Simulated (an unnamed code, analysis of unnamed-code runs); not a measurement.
# Charge state +2 of V_S in Al2ZnS4 (Fd-3m), part 2 of 2

One charge state (+2) of a vacancy in Al2ZnS4 (Fd-3m), run in a cell of 56 host atoms with 1 S taken out.

unnamed code; plane-wave PAW DFT, PBEsol; relaxation and single points of a defect supercell at fixed charge in a uniform background.

So far: The starting structure; Relaxation, PBEsol.

## (3) Levels and charges at this geometry

Level of this step: plane-wave PAW DFT, PBEsol; single point of a charged defect supercell on the structure relaxed with PBEsol; PAW set soft_1 (unnamed code).

The relaxed structure is kept and the sampling changed to a 2×2×2 shifted mesh. This run also reports how far each state near the gap is spread.

The sampling is now a 2×2×2 shifted mesh.

Contents of qp2.point/input.yaml:

```yaml
crystal:
  checkpoint: "../qp2.relax_smeared.run"
  host: checkpoint
total_charge: 2
basis:
  ecutwfc: 420
  xc_grid: 2
hamiltonian:
  xc: pbesol
  pseudopotentials: { kind: paw, paw: { folder: soft_1 }, xc_functional: pbe }
kpoints:
  mp_grid: { grid: [2, 2, 2], shift: [0.5, 0.5, 0.5] }
scf:
  occupations: { method: fermi_dirac, width: 0.01 }
  max_iter: 80
output:
  forces: true
  eigenvalues: true
  charged_corrections:
    epsilon: 6.54
    static_epsilon: 11.03
    defect_position: [0.384074, 0.615926, 0.615926]
  eigenstates: { localisation: true }
  populations: true
  band_densities: [{ bands: [v1, v1] }, { bands: [c1, c1] }]
  write_density: true
  write_potential: true
  volumetric_format: npy
  elf: true
checkpoint:
  read: "../qp2.relax_smeared.run"
  write: "../qp2.point.run"
  compress: false
  write_wavefunctions: false
  write_every: 100000
```

On the command line:

```bash
$ dft run input.yaml --threads 4 --pin off --max-ram 11304MiB --backend cpu --events-out ev --progress --plain --runs-dir out
```

Numbers of over 12 decimals in the logs are rounded to 6 here.

The log of the run:

```text
[...]
Warning: the atoms were moved onto the symmetric positions of the space group found under crystal.symmetry.tolerance 1.0e-5 (fractional; [...]
Warning: at least one further symmetry operation maps every atom of the structure, as the run holds it, onto an atom to within 2.04e-5 (fractional), and is not used: no operation is sought that the atoms, as the run holds them, miss by more than 2.00e-5, [...]
Warning: checkpoint.read: the run can stay near the saved state's solution: 49 site(s) moved relative to the saved geometry (max |Δs| = 6.784e-6 fractional); [...]
crystal.checkpoint: the structure is that of <dir>, a `relax` run, at its step 7: its result, under pbesol at a charge of 2 e; 55 atoms read, 0 with a starting moment; crystal.structure_sha256 for this input is
[...]
Crystal: 55 atoms, lattice volume = 992.076 Å³
Basis set: ecut = 420 eV, 19381 PW (Γ), exchange–correlation on 144×144×144 points (8 copies of the dense FFT grid, shifted against one another)
Bands: 219, of which v1, the nominal top of the filled ones, is band 164 counted from 1 (163 counted from 0)
Symmetry: 2 space group operations
[...]
k-points: 3 of 8 (time reversal used)
[...]
iter 1 solved again at ethr=1.02e-5 eV; its pass at ethr=3.10e-3 eV (dr2=3.36e-2 eV) is discarded
[...]
SCF iter   9: F=-62143.397635 eV  HF=-62143.397635 eV  |F-HF|=7.57e-8  |Δ(HF+E_count)|=   1.24e-7  Δρ=1.46e-6  dr2=3.63e-8  ethr=3.05e-11  ⟨swp⟩=15.3  Hψ=5615  notcnv=0
SCF 1 converged in 9 iterations: F = -62143.397635 eV  dr2 = 3.63e-8
[...]
SCF converged after 9 iterations
Free energy (F): -62143.397635 eV
[...]
Internal energy: -62143.397635 eV  (E = F + TS)
E sigma→0 (E₀):  -62143.397635 eV
Fermi energy:    7.156085 eV
[...]
--- Forces (eV/Å), atoms counted from 1 ---
  atom   1  Al     0.00654819     0.00445204    -0.00624502
  atom   2  Al    -0.00369540    -0.00729088     0.01716496
  [... 3 atoms left out ...]
  atom   6  Al     0.00654819    -0.00624502     0.00445204
  [... 5 atoms left out ...]
  atom  12  Al    -0.00399689    -0.00633168    -0.00633168
  [... 5 atoms left out ...]
  atom  18  Zn     0.00902725    -0.00858284    -0.00858284
  [... 10 atoms left out ...]
  atom  29  S     -0.00486187     0.03849569     0.01844473
  [... 2 atoms left out ...]
  atom  32  S      0.01406547    -0.01971703    -0.01971703
  [... 10 atoms left out ...]
  atom  43  S     -0.01818687     0.03838204     0.00470261
  [... 1 atom left out ...]
  atom  45  S     -0.03868004     0.00487445     0.01803450
  [... 4 atoms left out ...]
  atom  50  S      0.01975866    -0.01959217    -0.01421440
  [... 4 atoms left out ...]
  atom  55  S      0.01975866    -0.01421440    -0.01959217
  max |Σ_I F_I| component: 3.27e-5 eV/Å
--- Charged-cell corrections in eV (Makov–Payne, q = +2.000 e, ε = 6.540 of the electrons, 11.030 with the ions) ---
[...]
E_corr1          = +1.252739  (monopole, q²α_M/2εL)
  F Makov-Payne    = n/a  (the rows are of the electrons' constant alone; dft place-levels tells what screens the charge)
[...]
--- Band table (eV) ---
[...]
[... further k-points left out ...]
--- Löwdin populations: 55 sites ---
  site symbol       q [e]
     0     Al      2.4760
     1     Al      2.5381
  [... 3 atoms left out ...]
     5     Al      2.4760
  [... 5 atoms left out ...]
    11     Al      2.4760
  [... 5 atoms left out ...]
    17     Zn     10.7173
  [... 10 atoms left out ...]
    28      S      6.4135
  [... 2 atoms left out ...]
    31      S      6.3767
  [... 10 atoms left out ...]
    42      S      6.4135
  [... 1 atom left out ...]
    44      S      6.4135
  [... 4 atoms left out ...]
    49      S      6.3766
  [... 4 atoms left out ...]
    54      S      6.3766
  spilling = 0.009826 (of n_electrons = 328.000000)
--- Band densities, each state counted as filled ---
  window                                       electrons  max residual (eV)  cut levels
  bands: [v1, v1]                               2.000000             1.8e-9           1
  bands: [c1, c1]                               2.000000             2.2e-4           0
```

It took 62 s on 4 threads of Arm Neoverse V2, shared host; peak memory 3.1 GiB.

Reading the cycles: dr2 is the Hartree energy of the density residual (eV), the measure of convergence; HF is the Harris–Foulkes estimate of the energy, which meets the free energy F at convergence.

Under PBEsol at a 2×2×2 shifted mesh the largest force component on this structure is 0.04 eV/Å.

From eigenstates.tsv, first k-point; energies on the run's zero. The participation number counts the atoms that a state is spread over, of 55; bands count from 0.

```tsv
spin	band	energy (eV)	occupation	participation	largest share on	share
both	158	5.483	2.00	30.1	S42	0.07
both	159	5.698	2.00	28.3	S38	0.08
both	160	5.726	2.00	28.4	S38	0.08
both	161	5.773	2.00	33.3	S39	0.05
both	162	5.823	2.00	35.9	S25	0.06
both	163	5.897	2.00	37.5	S30	0.05
both	164	8.532	0.00	29.5	Zn18	0.11
both	165	8.829	0.00	47.9	Al12	0.04
both	166	9.094	0.00	39.7	Al1	0.05
both	167	9.116	0.00	33.5	Al1	0.07
both	168	9.538	0.00	35.0	Al12	0.07
```

Under PBEsol at the first k-point of a 2×2×2 shifted mesh, the highest filled state is spread over 37 of 55 atoms, and the lowest empty one, 2.64 eV above it, is spread over 30 of 55 atoms.

Löwdin populations of the atoms near the centre, and their excess over far atoms of the same element, which can also hold differences between inequivalent host sites (the log counts sites from 0):

```tsv
atom	distance from the centre (Å)	electrons	excess
Al6	2.72	2.476	-0.063
Al12	2.72	2.476	-0.063
Al1	2.73	2.476	-0.063
Zn18	3.00	10.717	0.028
S55	3.18	6.377	-0.041
S32	3.19	6.377	-0.041
S50	3.19	6.377	-0.041
S29	3.48	6.414	-0.004
```

Smooth density of the highest filled band in the ac plane at fractional y = 0.616, through the centre, with atoms of Al and S within 0.45 Å of it.

Ten steps, logarithmic in the rise over the least value, from '0' (0.00 × 1e-2 Å⁻³) to '9' (2.20 × 1e-2 Å⁻³), each cell a mean:
```
2478975212210124565431245543
6668986310000235788753222345
8985886310000246887765310146
8998665310000246774554321136
6787643210000136776532344323
2455432100000134666421356652
2122211000000023454323467875
3100000000000011232245678886
3100000000000000110256887676
2000000000000000110146887544
1111100000000001233224677532
1223322110000002455421344320
2455554321000123577631011101
4577776532101345578742000012
4688677642102467636642000012
4687466542002467864431000001
2567644333332246654321000000
1355532135654213332111122321
2234432346776410111011345654
5321234567887520000013567887
6520035788787521000014675787
6531125788645420000014687777
4445433578753201110013688865
1367753245532112333212467653
```
Columns run along a (10.0 Å), rows up along c (10.0 Å). Atoms in or near the plane, at fractional coordinates: Al at (0.38, 0.34), Al at (0.87, 0.88), Al at (0.12, 0.13), Al at (0.66, 0.62), S at (0.88, 0.12), S at (0.37, 0.12), S at (0.88, 0.63), S at (0.14, 0.37), S at (0.63, 0.86), S at (0.11, 0.89), S at (0.61, 0.39).

Smooth density of the lowest empty band in the ac plane at fractional y = 0.616, through the centre, with atoms of Al and S within 0.45 Å of it.

Ten steps, logarithmic in the rise over the least value, from '0' (0.01 × 1e-2 Å⁻³) to '9' (2.30 × 1e-2 Å⁻³), each cell a mean:
```
5555432110001223456554444455
5655543322222233567765543455
5543555444443333445655543355
4455666665554433355323443345
3345677776665543356411333343
1235677777776665323310122211
0134677788777777652111011221
0134567788888899873221123443
0134567788888999973321123453
0124556778889999973322023442
1223456778999988863332012210
2223345788999876432321000001
3333334689999752454322111122
4454333579998625664443322223
4664563357776425647765433233
5675564223333334479876543223
4666233212233333578876543223
4565310111222222467776532112
3555431101111112345655334432
2444433112221001334443356763
3433333123333001233322566664
4444443134443012222212576664
4555542124542012333212456654
5555532102210123344432223444
```
Columns run along a (10.0 Å), rows up along c (10.0 Å). Atoms in or near the plane, at fractional coordinates: Al at (0.38, 0.34), Al at (0.87, 0.88), Al at (0.12, 0.13), Al at (0.66, 0.62), S at (0.88, 0.12), S at (0.37, 0.12), S at (0.88, 0.63), S at (0.14, 0.37), S at (0.63, 0.86), S at (0.11, 0.89), S at (0.61, 0.39).

ELF in the ac plane at fractional y = 0.616, through the centre, with atoms of Al and S within 0.45 Å of it. It is the smooth field of the valence electrons, not physical close to the nuclei.

Values, 13 rows by 16 columns, each cell a mean:
```
0.66 0.73 0.78 0.62 0.13 0.15 0.20 0.15 0.35 0.71 0.75 0.63 0.37 0.39 0.41 0.35
0.88 0.37 0.39 0.76 0.28 0.02 0.02 0.16 0.69 0.64 0.30 0.85 0.74 0.12 0.07 0.58
0.54 0.73 0.76 0.61 0.20 0.02 0.01 0.13 0.64 0.81 0.73 0.74 0.41 0.37 0.47 0.34
0.16 0.16 0.24 0.15 0.05 0.01 0.00 0.05 0.34 0.70 0.72 0.40 0.42 0.76 0.86 0.67
0.42 0.04 0.01 0.01 0.00 0.00 0.00 0.03 0.15 0.16 0.12 0.28 0.85 0.62 0.29 0.80
0.29 0.09 0.07 0.05 0.02 0.01 0.02 0.05 0.24 0.43 0.31 0.28 0.71 0.77 0.73 0.74
0.19 0.46 0.61 0.53 0.30 0.13 0.13 0.28 0.61 0.83 0.87 0.51 0.16 0.31 0.40 0.24
0.52 0.78 0.55 0.83 0.75 0.26 0.14 0.65 0.84 0.38 0.48 0.72 0.20 0.02 0.04 0.12
0.56 0.72 0.41 0.80 0.72 0.14 0.09 0.51 0.83 0.62 0.68 0.66 0.18 0.04 0.03 0.07
0.26 0.76 0.84 0.54 0.32 0.57 0.66 0.38 0.28 0.46 0.46 0.24 0.19 0.39 0.42 0.22
0.53 0.23 0.27 0.36 0.65 0.75 0.78 0.69 0.17 0.03 0.05 0.14 0.57 0.76 0.64 0.80
0.69 0.11 0.09 0.54 0.87 0.47 0.43 0.78 0.28 0.04 0.02 0.15 0.68 0.54 0.23 0.83
0.29 0.60 0.65 0.32 0.50 0.76 0.78 0.50 0.17 0.17 0.18 0.09 0.41 0.84 0.84 0.55
```
Columns run along a (10.0 Å), rows up along c (10.0 Å). Atoms in or near the plane, at fractional coordinates: Al at (0.38, 0.34), Al at (0.87, 0.88), Al at (0.12, 0.13), Al at (0.66, 0.62), S at (0.88, 0.12), S at (0.37, 0.12), S at (0.88, 0.63), S at (0.14, 0.37), S at (0.63, 0.86), S at (0.11, 0.89), S at (0.61, 0.39).

From the caveats of place-levels on the PBEsol run of this state at a 2×2×2 shifted mesh, each cut to its opening words:

- charge +2: it parts from the run at its places by a charge that spreads by about 2.5 Å along one vector (1.7 Å or more is wide), by its potential at epsilon 6.54, taken [...]
- charge +2: its displacements don't fall off away from the defect: farther atoms stand 0.017 Å off the host's places

## (4) Summary of results

```
charge                                                                 : +2
total moment                                                           : none, the run has no spin polarisation
energy gained in the first finished relaxation of this state as set up : 2.36 eV, from the randomly displaced start
largest displacement from the ideal sites                              : 0.68 Å
atoms nearest to the centre                                            : Al 2.72, Al 2.72, Al 2.73, Zn 3.00, S 3.18, S 3.19, S 3.19 Å
highest filled state at the first k-point                              : spread over 37 of 55 atoms
lowest empty state at the first k-point                                : 2.64 eV above it, spread over 30 of 55 atoms
```

At charge +2 the cell relaxes by 2.36 eV from its start (a figure that depends in part on that start) in its first finished relaxation; after the last one (PBEsol) atoms stand up to 0.68 Å from the ideal sites; at the first k-point the highest filled state is spread over 37 of 55 atoms and the lowest empty one lies 2.64 eV above it. place-levels (PBEsol) holds charge +2 at 0 μB, and puts (+2/+1) at 1.65 eV (no change of the lowest state) above the valence top, with a gap of 2.37 eV. The energy fell by 2.362 eV from the randomly displaced start; against the sites as typed, Zn18 ends farthest off, by 0.68 Å, once the mean shift is taken out. Against a neutral run at the same places, place-levels reads the difference in charge as wide (2.53 Å where it is widest against the cell, wide from 1.73 Å); the carrier so read can be that of either run. Keep in mind: PBEsol makes the gap too small and tends to spread out bound carriers.

[Logs are printed without paths, hosts, clocks, repeated set-up lines and the standing remarks that a program may print on its own settings, such as how far it seeks lower states.]

[Hosts, paths, dates, database ids (printed as entryN), source tags and the programs' standing remarks are cut or masked in the printed files.]

[A defect's name tells the site on which it was built; relaxed atoms can leave that site.]

[For some hosts the program warned that the k-mesh of the response run may be too coarse for force constants and the static dielectric constant; such warnings are not shown here.]
